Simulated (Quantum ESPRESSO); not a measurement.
# Monolayer T-SnS2, strain -2 %: surface electronic structure, part 4 of 4

Wanted: the bands by layer, the work function or ionisation potential, and valence spectra of monolayer T-SnS2, strain -2 %. Spin–orbit coupling is left out of the bands unless a step names it.

Quantum ESPRESSO 7.5; DFT, PBEsol, plane waves, ultrasoft GBRV pseudopotentials, scalar-relativistic.

So far, gap on the k-mesh (eV): step 2 (relaxation) 1.48; step 3 (self-consistent run) 1.47.

### 5. Bands by layer (continued)

A(k,E), top over k along the path and E. Zero: valence-band maximum.

Ten even steps from '_' (0.00 eV⁻¹) to '@' (1.33 eV⁻¹), each cell a mean:
```
====--::::--====::..::------::::::..__..::--------..--======
______....______----::..____......::::::....____..::________
____________________::______::....______....::::..__________
______________________......________________________________
__________....::::::..______..::::__________________________
--------::::..________..::::..____::::________________::----
______________________________________::::________::::..____
__________________________________________::::::::__________
____________________________________________________________
____________________..::----::::::....______________________
____::::--------******%%@@%%++::::::----==========::....____
****--....--==++----**++--==##%%++------::::------++********
____..::------....==--......::::==++::..____________________
______..::..____==..__________......--==========--..________
____::::__..::==________________....____........::==--::____
----::::::--::____________________..::______________::::----
++++--::::..__________________________::..____________::==++
____..__________________________________..::::::::::::::____
______________..::::::::::::::::::..________________________
__________..::..__________________..::..____________________
________....____________________________....________________
........__________________________________..................
```
Columns: k along the path (Å⁻¹) from 0 to 2.78; rows upwards: E (eV) from -7.23 to 5.93.

A(k,E), middle over k along the path and E. Zero: valence-band maximum.

Ten even steps from '_' (0.00 eV⁻¹) to '@' (1.04 eV⁻¹), each cell a mean:
```
##**======++####----++%%@@@@##++--....::::------::..++######
______......__..++**==::..::--::::::::::....____..::________
__________________..::..__..::--..______....::....__________
______________________::--::________________________________
__________..::::--::::______..::::__________________________
::::::::::::..________::::::..____::::________________::::::
______________________________________--::..______::::______
________________________________________..::----::__________
____________________________________________________________
________________________....________________________________
____............::::::--==--::__________......______________
::::..____....::::::==--..::====--::::::::..........::::::::
______..........__==::........::::--::..____________________
________..______==..__________....__::--========--..________
____....__..--++________________....____........::--::..____
....::--====--____________________..::______________::::::..
**++==::::..__________________________::..____________::==**
____..__________________________________..::::....::::..____
______________..------------------::________________________
__________::--::..________________::--::____________________
______::==::__________________________..--::________________
======--__________________________________::====--==========
```
Columns: k along the path (Å⁻¹) from 0 to 2.78; rows upwards: E (eV) from -7.23 to 5.93.

Peaks of A(k,E) at the labelled points: for each region the eleven nearest the zero at most, each over 6 % of that point's highest, and the highest may be left out; weight and spread sum the levels within three half widths or 0.3 eV, so near peaks share levels. Peaks of the spectral function, the first 40 of 63 rows:

```tsv
point	weight on	E (eV)	A (1/eV)	weight near the peak	rms spread of levels (eV)
K	total	-7.21	3.168	1	0
K	total	-3.91	6.547	2	0
K	total	-3.55	3.583	1	0
K	total	-0.93	6.37	2	0
K	total	2.57	3.194	1	0
K	total	5.83	6.346	2	0
K	top	-7.21	0.462	0.145	0
K	top	-3.91	1.767	0.536	0
K	top	-3.55	1.148	0.328	0
K	top	-0.93	2.164	0.68	0
K	top	2.57	1.107	0.347	0
K	top	5.83	1.679	0.529	0
K	middle	-7.21	1.19	0.376	0
K	middle	-3.91	1.552	0.486	0
K	middle	-3.55	0.289	0.057	0
K	middle	-0.93	0.745	0.234	0
K	middle	2.57	0.672	0.21	0
K	middle	5.83	2.018	0.636	0
Γ	total	-5.31	3.182	1	0
Γ	total	-1.25	3.336	1	0
Γ	total	-0.47	6.758	2	0
Γ	total	-0.05	6.704	2	0
Γ	total	2.67	3.232	1	0
Γ	total	3.91	3.239	1	0
Γ	total	5.53	6.465	2	0
Γ	top	-5.31	0.99	0.311	0
Γ	top	-1.25	1.023	0.307	0
Γ	top	-0.47	2.054	0.605	0
Γ	top	-0.05	2.213	0.664	0
Γ	top	2.67	0.646	0.199	0
Γ	top	3.91	0.635	0.195	0
Γ	top	5.53	1.111	0.339	0
Γ	middle	-5.31	0.967	0.304	0
Γ	middle	-1.25	0.503	0.152	0
Γ	middle	-0.47	0.841	0.253	0
Γ	middle	-0.07	0.595	0.172	0
Γ	middle	2.67	0.742	0.23	0
Γ	middle	3.91	0.759	0.234	0
Γ	middle	5.53	2.658	0.839	0
M	total	-7.01	3.194	1	0
```

States with weight above 0.08 nearest the zero at K of the zone, within the window kept, -7.2 to 6.0 eV (levels that the program groups as degenerate share a row):

```tsv
E (eV)	weight, total	weight, top	weight, middle
-7.20	1.00	0.14	0.38
-3.92	2.00	0.54	0.49
-3.53	1.00	0.33	0.06
-0.92	2.00	0.68	0.23
2.57	1.00	0.35	0.21
5.84	2.00	0.53	0.64
```

States with weight above 0.08 nearest the zero at Γ of the zone, within the window kept, -7.2 to 6.0 eV (levels that the program groups as degenerate share a row):

```tsv
E (eV)	weight, total	weight, top	weight, middle
-5.30	1.00	0.31	0.30
-1.25	1.00	0.31	0.15
-0.46	2.00	0.60	0.25
-0.06	2.00	0.66	0.17
2.68	1.00	0.20	0.23
3.91	1.00	0.20	0.23
5.54	2.00	0.34	0.84
```

States with weight above 0.08 nearest the zero at M of the zone, within the window kept, -7.2 to 6.0 eV (levels that the program groups as degenerate share a row):

```tsv
E (eV)	weight, total	weight, top	weight, middle
-7.01	1.00	0.20	0.31
-4.79	1.00	0.28	0.18
-2.39	1.00	0.32	0.20
-2.34	1.00	0.26	0.21
-0.77	1.00	0.32	0.14
-0.34	1.00	0.38	0.03
1.47	1.00	0.28	0.23
4.63	1.00	0.26	0.15
5.92	1.00	0.29	0.22
```

### 6. Outcome

- ionisation potential: 6.57 eV
- electron affinity (Kohn–Sham): 5.10 eV

The valence top of monolayer T-SnS2, strain -2 % lies 6.57 eV below the vacuum and the lowest empty level 5.10 eV. The gap on the path is indirect, from a point between Γ and M to M. The strain counts from the parent's lattice, not from this functional's own. Spin–orbit coupling is left out, which matters for the heavy atoms here. The affinity uses the Kohn–Sham gap, which is too small, so the true affinity is lower and the true ionisation potential usually higher.

Measured cost of this study's runs, whether or not they are used above (SnS2, 3 atoms, cutoff 544.2 eV), on shared hosts:

| program | run | level | k-mesh | hardware | wall time |
| --- | --- | --- | --- | --- | --- |
| Quantum ESPRESSO's pw.x | relaxation of atoms | PBEsol+D3(BJ) | 6×6×1 | 4 MPI ranks of Arm Neoverse V2 | 36 s |
| Quantum ESPRESSO's pw.x | SCF | PBEsol | 12×12×1 | 4 MPI ranks of Arm Neoverse V2 | 20 s |
| Quantum ESPRESSO's pp.x and average.x | post-processing | PBEsol | 12×12×1 | 1 thread of Arm Neoverse V2 | 1.8 s |
| Quantum ESPRESSO's pw.x | bands at fixed density | PBEsol | – | 4 MPI ranks of Arm Neoverse V2 | 27 s |

Each time is that of one step. Some steps read the files of earlier runs, which need not all be listed here.

[Logs are printed without paths, hosts, clocks, repeated set-up lines and the standing remarks that a program may print on its own settings, such as how far it seeks lower states.]

[Hosts, paths, dates, database ids (printed as entryN), source tags and the programs' standing remarks are cut or masked in the printed files.]

[Maps of the electrostatic potential energy from the unnamed code leave out the sawtooth potential of an applied field or a dipole correction, so their vacuum need not be flat; work functions include it.]
